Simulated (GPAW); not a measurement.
Records of electronic-structure calculations.

## SrCl2: optical spectrum from first principles

Symmetry: Fm-3m, No. 225, cubic system. The conventional cell has a = 6.977 Å, b = 6.977 Å, c = 6.977 Å, α = 90.00°, β = 90.00°, γ = 90.00°. Nearest to Sr lie 8 Cl at 3.02 Å. Cl has 4 Sr at 3.02 Å nearest. Farther neighbours and most contacts between anions are not listed.

| Property | Result |
| --- | --- |
| method | DFT, LDA, plane-wave PAW (GPAW data sets), scalar-relativistic, RPA, optical limit (and 1 further level or step) |
| program | GPAW 26.7.0 |
| settings of one run | response mesh 8×8×8, line width 0.2 eV, local field cutoff 30 eV, cutoff 500 eV, RPA kernel |
| cost | 2 runs, 85 s in all on 1 thread of Intel Xeon Platinum 8488C (Sapphire Rapids), shared host (the runs of this entry) |
| notes | Excitons and phonon-assisted transitions are missing; LDA gaps are as a rule too small, which pulls the onset down and ε∞ up. Distinct maxima of Im ε, read by a parabola through the highest points, lie at 7.37 eV (4.9), 9.35 eV (3.0) and 15.98 eV (1.3). |
| electronic dielectric constant ε∞, mean over x, y and z (by symmetry where fewer were run) (RPA) | 2.88 |
| main peak of Im epsilon, first axis | 7.37 eV |

At this level (LDA, RPA) SrCl2 has ε∞ = 2.88 and n = 1.70 at 1550 nm, and Im ε peaks at 7.4 eV. On the mesh the gap is 4.88 eV and the least direct gap 5.17 eV, so on this mesh the band edges lie at different points.

### Dielectric function and optical constants of BeS

Symmetry: F-43m, No. 216, cubic system. Conventional cell: a = 4.850 Å, b = 4.850 Å, c = 4.850 Å, α = 90.00°, β = 90.00°, γ = 90.00°. Nearest to S lie 4 Be at 2.10 Å. Nearest to Be lie 4 S at 2.10 Å. Farther neighbours and most contacts between anions are not listed.

```
S Be
1.0
     0.00000    2.42500    2.42500
     2.42500    0.00000    2.42500
     2.42500    2.42500    0.00000
S Be
1 1
Cartesian
  3.6375 3.6375 3.6375
  0.0000 0.0000 0.0000
```

| Property | Result |
| --- | --- |
| method | DFT, LDA, plane-wave PAW (GPAW data sets), scalar-relativistic, RPA, optical limit (and 1 further level or step) |
| program | GPAW 26.7.0 |
| settings of one run | response mesh 12×12×12, line width 0.1 eV, local field cutoff 50 eV, cutoff 400 eV, RPA kernel |
| cost | 2 runs, 13 s in all on 1 thread of Intel Xeon Platinum 8488C (Sapphire Rapids), shared host (the runs of this entry) |
| notes | The database entry behind the starting cell differs from later determinations by our own check (0.1 to 0.3 % short, probably kX units). Excitons and phonon-assisted transitions are missing; LDA gaps are as a rule too small, which pulls the onset down and ε∞ up. Distinct maxima of Im ε, read by a parabola through the highest points, lie at 6.80 eV (17), 7.46 eV (13), 8.17 eV (8.6) and 9.59 eV (6.2). |
| electronic dielectric constant ε∞, mean over x, y and z (by symmetry where fewer were run) (RPA) | 5.12 |
| main peak of Im epsilon, first axis | 6.80 eV |
| centre of weight of the strongest loss peak in the window, first axis | 21.2 eV |

At this level (LDA, RPA) BeS has ε∞ = 5.12 and n = 2.27 at 1550 nm, and Im ε peaks at 6.8 eV. On the mesh the gap is 2.90 eV and the least direct gap 5.51 eV, so on this mesh the band edges lie at different points.

[Machine, clock and banner lines and Python warnings are left out of the logs.]

[Logs are printed without paths, hosts, clocks, repeated set-up lines and the standing remarks that a program may print on its own settings, such as how far it seeks lower states.]

[Hosts, paths, dates, database ids (printed as entryN), source tags and the programs' standing remarks are cut or masked in the printed files.]
